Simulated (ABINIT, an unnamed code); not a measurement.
# How the form of the self-energy moves the gap of SnS2 (Berndtite-2T), part 2 of 2

How much does the gap of SnS2 (Berndtite-2T) depend on the approximation to the self-energy?

ABINIT 10.8.3; PBE and many-body steps on it, plane waves. Known limits of the many-body steps: not at the basis limit; no spin-orbit coupling; coarse k mesh.

So far. Step 3 (Screening, 3×3×4 mesh, 193 bands, screening to 176.9 eV): Local fields lower ε∞ by 14 %. On a Γ-centred mesh this coarse the value itself is usually too large, while a short band sum pulls it down. Step 4 (G0W0, Godby-Needs plasmon pole): The gap on the mesh goes from 1.73 eV to 2.75 eV, a correction of +1.02 eV.

The database entry behind the starting cell differs from later determinations by our own check (c about 0.5 % short), so it need not match the best structure at ambient conditions.

**5. G0W0, Engel-Farid plasmon pole**

Level of this step: G0W0 on PBE, plane waves, norm-conserving pseudopotentials (ABINIT).

run.abi reads:

```
acell 3*1.0 Angstrom
rprim 
  3.639000000016 -0.000000000004 0.000000000000
  -1.819500000005 3.151466444388 0.000000000000
  0.000000000000 0.000000000000 5.868000000000
ntypat 2
znucl 50 16
natom 3
typat 1 2 2
xred 
  0.000000000000 0.000000000000 0.000000000000
  0.333333333333 0.666666666667 0.250000000000
  0.666666666667 0.333333333333 0.750000000000
pp_dirpath "pseudos"
pseudos "Sn.upf, S.upf"
ecut 38
ngkpt 3 3 4
nshiftk 1
shiftk 0 0 0
kptopt 1
chksymbreak 0
istwfk *1
occopt 1
irdwfk 1
optdriver 4
nband 193
gwcalctyp 0
ecutsigx 38
symsigma 1
nkptgw 2
kptgw 
  0.0000000000 0.0000000000 0.0000000000
  -0.3333333333 0.0000000000 0.2500000000
bdgw 
  15 19
  16 19
ecuteps 6.5
irdscr 1
ppmodel 4
indata_prefix "in"
outdata_prefix "out"
tmpdata_prefix "tmp"
```

Launch:

```sh
> OMP_NUM_THREADS=1 mpirun -n 8 abinit run.abi > log
```

What it wrote:

```text
.Version 10.8.3 of ABINIT. v10.8.2 released Aug 2026.

 Symmetries : space group P-3 m 1 (#164); Bravais hP (primitive hexag.)
[... echo of the input left out ...]
== DATASET  1 ==================================================================
-   mpi_nproc: 8, omp_nthreads: 1 (-1 if OMP is not activated)

--- !DatasetInfo
iteration_state: {dtset: 1, }
dimensions: {natom: 3, nkpt: 10, mband: 193, nsppol: 1, nspinor: 1, nspden: 1, mpw: 5155, }
cutoff_energies: {ecut:  38.0, pawecutdg:  -1.0, }
electrons: {nelect:   3.40000000E+01, charge:   0.00000000E+00, occopt:   1.00000000E+00, tsmear:   1.00000000E-02, }

 SIGMA: Calculation of the GW corrections

 Based on a program developped by R.W. Godby, V. Olevano, G. Onida, and L. Reining.
 Incorporated in ABINIT by V. Olevano, G.-M. Rignanese, and M. Torrent.
.Using double precision arithmetic ; gwpc =  8

[... cell and pseudopotentials left out ...]
--------------------------------------------------------------------------------

 ==== K-mesh for the wavefunctions ====
 Number of points in the irreducible wedge :    10
[... list of points left out ...]
 Together with 12 symmetry operations and time-reversal symmetry
 yields    36 points in the full Brillouin Zone.

 ==== Q-mesh for screening function ====
 Number of points in the irreducible wedge :    10
[... list of points left out ...]
 Together with 12 symmetry operations and time-reversal symmetry
 yields    36 points in the full Brillouin Zone.

 vcoul_init : cutoff-mode = AUXILIARY_FUNCTION
 q-points for optical limit:   1
     1)      0.000010    0.000020    0.000030
 setmesh: FFT mesh size selected  =    36x   36x   64
          total number of points  =        82944

 Number of electrons calculated from density =   34.0000; Expected =   34.0000
[...]
number of omega for Sigma on real axis              0
 max omega for Sigma on real axis  [eV]           0.00
 zcut for avoiding poles [eV]                     0.10

 EPSILON^-1 parameters (SCR file):
 dimension of the eps^-1 matrix on file            373
 dimension of the eps^-1 matrix used               373
 number of plane-waves for wavefunctions          5155
 number of bands                                   193
 number of q-points in IBZ                          10
 number of frequencies                               2
 number of real frequencies                          1
 number of imag frequencies                          1

 matrix elements of self-energy operator (all in [eV])

 Perturbative Calculation

--- !SelfEnergy_ee
iteration_state: {dtset: 1, }
kpoint     : [   0.000,    0.000,    0.000, ]
spin       : 1
KS_gap     :    1.967
QP_gap     :    2.956
Delta_QP_KS:    0.989
data: !SigmaeeData |
     Band     E0 <VxcDFT>   SigX SigC(E0)      Z dSigC/dE  Sig(E)    E-E0       E
       15   4.476 -13.684 -16.146   1.506   0.782  -0.279 -14.432  -0.748   3.728
       16   4.476 -13.684 -16.146   1.506   0.782  -0.279 -14.432  -0.748   3.728
       17   4.862 -13.525 -15.648   1.157   0.784  -0.276 -14.282  -0.757   4.105
[...]
--- !SelfEnergy_ee
iteration_state: {dtset: 1, }
kpoint     : [  -0.333,    0.000,    0.250, ]
spin       : 1
KS_gap     :    2.150
QP_gap     :    3.185
Delta_QP_KS:    1.035
data: !SigmaeeData |
     Band     E0 <VxcDFT>   SigX SigC(E0)      Z dSigC/dE  Sig(E)    E-E0       E
[...]
18   6.594 -12.705  -8.907  -3.466   0.809  -0.236 -12.436   0.269   6.863
       19   9.768 -11.195  -6.414  -4.422   0.816  -0.226 -10.903   0.293  10.061

== END DATASET(S) ==============================================================
================================================================================

 -outvars: echo values of variables after computation  --------
           etotal      0.0000000000E+00
            nband         193
             nkpt          10
          spgroup         164
 [... the other variables as echoed above ...]

 Calculation completed.
```

Numbers from this step:

```yaml
g0w0_gap_on_the_points_computed: 2.758 eV
starting_gap_on_the_mesh: 1.733 eV
k_of_the_valence_top: 0, 0, 0
k_of_the_conduction_bottom: -0.3333, 0, 0.25
z_at_the_valence_top: 0.784
z_at_the_conduction_bottom: 0.809
least_direct_g0w0_gap_on_the_computed_points: 2.956 eV
```

Against G0W0 in ABINIT (3×3×4 mesh, 193 bands, screening to 176.9 eV, Godby-Needs plasmon pole), the gap moves by +0.008 eV.

**6. G0W0, von der Linden-Horsch plasmon pole**

Changes to run.abi since step 5:

```diff
@@ -38,3 +38,3 @@
 irdscr 1
-ppmodel 4
+ppmodel 3
 indata_prefix "in"
```

What it wrote:

```text
.Version 10.8.3 of ABINIT. v10.8.2 released Aug 2026.

 Symmetries : space group P-3 m 1 (#164); Bravais hP (primitive hexag.)
[... echo of the input left out ...]
== DATASET  1 ==================================================================
-   mpi_nproc: 8, omp_nthreads: 1 (-1 if OMP is not activated)

--- !DatasetInfo
iteration_state: {dtset: 1, }
dimensions: {natom: 3, nkpt: 10, mband: 193, nsppol: 1, nspinor: 1, nspden: 1, mpw: 5155, }
cutoff_energies: {ecut:  38.0, pawecutdg:  -1.0, }
[...]
Band     E0 <VxcDFT>   SigX SigC(E0)      Z dSigC/dE  Sig(E)    E-E0       E
[...]
18   6.594 -12.705  -8.907  -3.680   0.853  -0.172 -12.604   0.100   6.694
       19   9.768 -11.195  -6.414  -4.672   0.860  -0.163 -11.101   0.094   9.862

== END DATASET(S) ==============================================================
================================================================================

 -outvars: echo values of variables after computation  --------
           etotal      0.0000000000E+00
            nband         193
             nkpt          10
          spgroup         164
 [... the other variables as echoed above ...]

 Calculation completed.
```

This step gave:

```yaml
g0w0_gap_on_the_points_computed: 2.845 eV
starting_gap_on_the_mesh: 1.733 eV
k_of_the_valence_top: 0, 0, 0
k_of_the_conduction_bottom: -0.3333, 0, 0.25
least_direct_g0w0_gap_on_the_computed_points: 3.078 eV
```

Against G0W0 in ABINIT (3×3×4 mesh, 193 bands, screening to 176.9 eV, Godby-Needs plasmon pole), the gap moves by +0.095 eV.

**7. One-shot Hartree-Fock**

This step: one-shot Hartree-Fock on PBE, plane waves, norm-conserving pseudopotentials.

Changes to run.abi since step 6:

```diff
@@ -25,4 +25,4 @@
 optdriver 4
-nband 193
-gwcalctyp 0
+nband 21
+gwcalctyp 5
 ecutsigx 38
@@ -36,5 +36,4 @@
   16 19
-ecuteps 6.5
-irdscr 1
-ppmodel 3
+ixc_sigma 40
+fftgw 31
 indata_prefix "in"
```

What it wrote:

```text
.Version 10.8.3 of ABINIT. v10.8.2 released Aug 2026.

 Symmetries : space group P-3 m 1 (#164); Bravais hP (primitive hexag.)
[... echo of the input left out ...]
== DATASET  1 ==================================================================
-   mpi_nproc: 8, omp_nthreads: 1 (-1 if OMP is not activated)

--- !DatasetInfo
iteration_state: {dtset: 1, }
dimensions: {natom: 3, nkpt: 10, mband: 21, nsppol: 1, nspinor: 1, nspden: 1, mpw: 5155, }
cutoff_energies: {ecut:  38.0, pawecutdg:  -1.0, }
[...]
Band     E0 <VxcDFT>   SigX SigC(E0)      Z dSigC/dE  Sig(E)    E-E0       E
[...]
18   6.594 -12.705  -8.907   0.000   1.000   0.000  -8.907   3.798  10.392
       19   9.768 -11.195  -6.414   0.000   1.000   0.000  -6.414   4.781  14.549

== END DATASET(S) ==============================================================
================================================================================

 -outvars: echo values of variables after computation  --------
           etotal      0.0000000000E+00
            nband          21
             nkpt          10
          spgroup         164
 [... the other variables as echoed above ...]

 Calculation completed.
```

This step gave:

| Property | Result |
| --- | --- |
| quasiparticle gap on the points computed | 7.653 eV |
| starting gap on the mesh | 1.733 eV |
| k of the valence top | 0, 0, 0 |
| k of the conduction bottom | -0.3333, 0, 0.25 |
| least direct quasiparticle gap on the computed points | 8.068 eV |

Against G0W0 in ABINIT (3×3×4 mesh, 193 bands, screening to 176.9 eV, Godby-Needs plasmon pole), the gap moves by +4.903 eV.

**8. The runs together**

```csv
run,mesh,bands,screening cutoff (eV),DFT gap (eV),gap on the mesh (eV),direct (eV),ε∞ used
"G0W0, Godby-Needs plasmon pole",3×3×4,193,176.9,1.733,2.750,2.989,10.85
"G0W0, Engel-Farid plasmon pole",3×3×4,193,176.9,1.733,2.758,2.956,10.85
"G0W0, von der Linden-Horsch plasmon pole",3×3×4,193,176.9,1.733,2.845,3.078,10.85
one-shot Hartree-Fock,3×3×4,-,-,1.733,7.653,8.068,-
```

**9. Results**

```
G0W0, Godby-Needs plasmon pole           : 2.750 eV
G0W0, Engel-Farid plasmon pole           : 2.758 eV
G0W0, von der Linden-Horsch plasmon pole : 2.845 eV
one-shot Hartree-Fock                    : 7.653 eV
known limits                             : not at the basis limit; no spin-orbit coupling; coarse k mesh
```

**Reading.** G0W0, Engel-Farid plasmon pole: +0.008 eV against G0W0, Godby-Needs plasmon pole. G0W0, von der Linden-Horsch plasmon pole: +0.095 eV against G0W0, Godby-Needs plasmon pole. One-shot Hartree-Fock: +4.903 eV against G0W0, Godby-Needs plasmon pole. Bare exchange alone opens the gap to 7.65 eV; against G0W0, correlation takes back 4.90 eV. Bands and cutoff are finite, so the gap is not at the basis limit. The miss can reach some tenths of an eV and take either sign; the mesh is an error of its own. In the G0W0 runs levels were corrected at 2 k points alone, so a gap called «on the mesh» is the least over those, and an edge elsewhere would be missed. A denser mesh or path gives a starting gap of 1.42 eV: the GW mesh misses a band edge, so its gaps are not the fundamental one. The 3×3×4 mesh is coarse for this cell, which bears on the long-range parts of exchange and screening. The many-body steps are scalar-relativistic: spin-orbit coupling is not in them.

[Paths, hosts, dates, memory and timing lines, banners, echoed tables and standing remarks are left out of the program output.]

[Logs are printed without paths, hosts, clocks, repeated set-up lines and the standing remarks that a program may print on its own settings, such as how far it seeks lower states.]

[Runs of the session that timed out or met a known fault of the program may be left out.]

[Hosts, paths, dates, database ids (printed as entryN), source tags and the programs' standing remarks are cut or masked in the printed files.]

[G0W0 gaps are taken among the corrected bands and points alone; a level outside them can change the order at an edge.]

[Where the unnamed code stands beside ABINIT at settings called matched, ABINIT's density can come from a denser mesh and the files from another edition; pairs whose starting gaps differed by over 0.03 eV were left out, so agreement reads better than it is.]
